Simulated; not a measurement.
Consider Ti2FeS4 (Heideite), space group C2/m.

The structure is monoclinic, space group C2/m (No. 12). The conventional cell has a = 13.340 Å, b = 3.437 Å, c = 5.953 Å, α = 90.00°, β = 116.40°, γ = 90.00°. Nearest to Ti lie 6 S at 2.48 Å. Nearest to Fe lie 6 S at 2.48 to 2.49 Å. S has 3 Ti at 2.48 Å and 2 Fe at 2.48 Å nearest. Nearest to S lie 3 Ti at 2.48 Å and 1 Fe at 2.49 Å. Farther neighbours and most contacts between anions are not listed.

```cif
data_structure
_symmetry_space_group_name_H-M 'P 1'
_symmetry_Int_Tables_number 1
_cell_length_a 6.8876
_cell_length_b 6.8876
_cell_length_c 11.9060
_cell_angle_alpha 115.508
_cell_angle_beta 115.508
_cell_angle_gamma 28.896
_cell_volume 244.46
loop_
_atom_site_label
_atom_site_type_symbol
_atom_site_fract_x
_atom_site_fract_y
_atom_site_fract_z
_atom_site_occupancy
Ti1 Ti 0.25000 0.25000 0.12500 1
Ti2 Ti 0.25000 0.25000 0.62500 1
Ti3 Ti 0.75000 0.75000 0.37500 1
Ti4 Ti 0.75000 0.75000 0.87500 1
Fe5 Fe 0.00000 0.00000 0.00000 1
Fe6 Fe 0.00000 0.00000 0.50000 1
S7 S 0.37500 0.37500 0.02083 1
S8 S 0.37500 0.37500 0.52084 1
S9 S 0.62500 0.62500 0.47917 1
S10 S 0.62500 0.62500 0.97916 1
S11 S 0.87500 0.87500 0.27083 1
S12 S 0.87500 0.87500 0.77084 1
S13 S 0.12500 0.12500 0.22917 1
S14 S 0.12500 0.12500 0.72916 1
```

Computed with an electronic-structure code: PBE with U = 4.5 eV on Fe d and U = 3 eV on Ti d; plane-wave spin-polarised DFT, collinear, default PAW files, self-consistent single point. Settings: cutoff 420 eV, 10×10×3 k-mesh, Fermi-Dirac occupations, smearing width 0.02 eV, initial order antiferro q=(0,0,1/2) +--++-, supercell matrix ([1, 0, 0], [0, 1, 0], [0, 0, 2]), start orbitals atoms, PAW set soft 2, starting moments on Fe and Ti, summing to 0 μB. Functional: PBE with U = 4.5 eV on Fe d and U = 3 eV on Ti d. This is not the lowest state: the start «ferri ++−» had converged 8.8 meV an atom lower before its run was cut in a later stage, so the results are those of an excited state. The cell is a database entry; whether it is the phase that this substance takes at low temperature was not checked, so the results belong to this structure alone.

The database entry behind the starting cell has ideal inner coordinates that were not refined, so it need not match the best structure at ambient conditions.

Question: Give the site moment at this level of theory.

Opposed moments of equal size cancel, so the cell has no net moment. Symmetry leaves 4 kinds of site among the 14 atoms, and equivalent atoms carry values of equal size. Of the site moment by atom, the largest in size is 3.45 μB, on Fe5.

Site moment by atom:

```csv
atom,site moment (μB)
Ti1,0.79
Ti2,-0.79
Ti3,-0.79
Ti4,0.79
Fe5,3.45
Fe6,-3.45
S7,0.03
S8,-0.03
S9,-0.03
S10,0.03
S11,-0.03
S12,0.03
S13,0.03
S14,-0.03
```

Measured cost: 5.8 min on 4 threads of Arm Neoverse V1, shared host (SCF, PBE+U, spin-polarised, Ti2FeS4, 14 atoms, k-mesh 10×10×3, cutoff 420 eV).

[Logs and program files are shortened in this print: banners, set-up blocks, solver, clock and traceback lines can be left out without a mark of their own.]

[Logs are printed without paths, hosts, clocks, repeated set-up lines and the standing remarks that a program may print on its own settings, such as how far it seeks lower states.]

[Hosts, paths, dates, database ids (printed as entryN), source tags and the programs' standing remarks are cut or masked in the printed files.]

[Where a cell is said to come from a database of computed structures, the database is the Materials Project.]
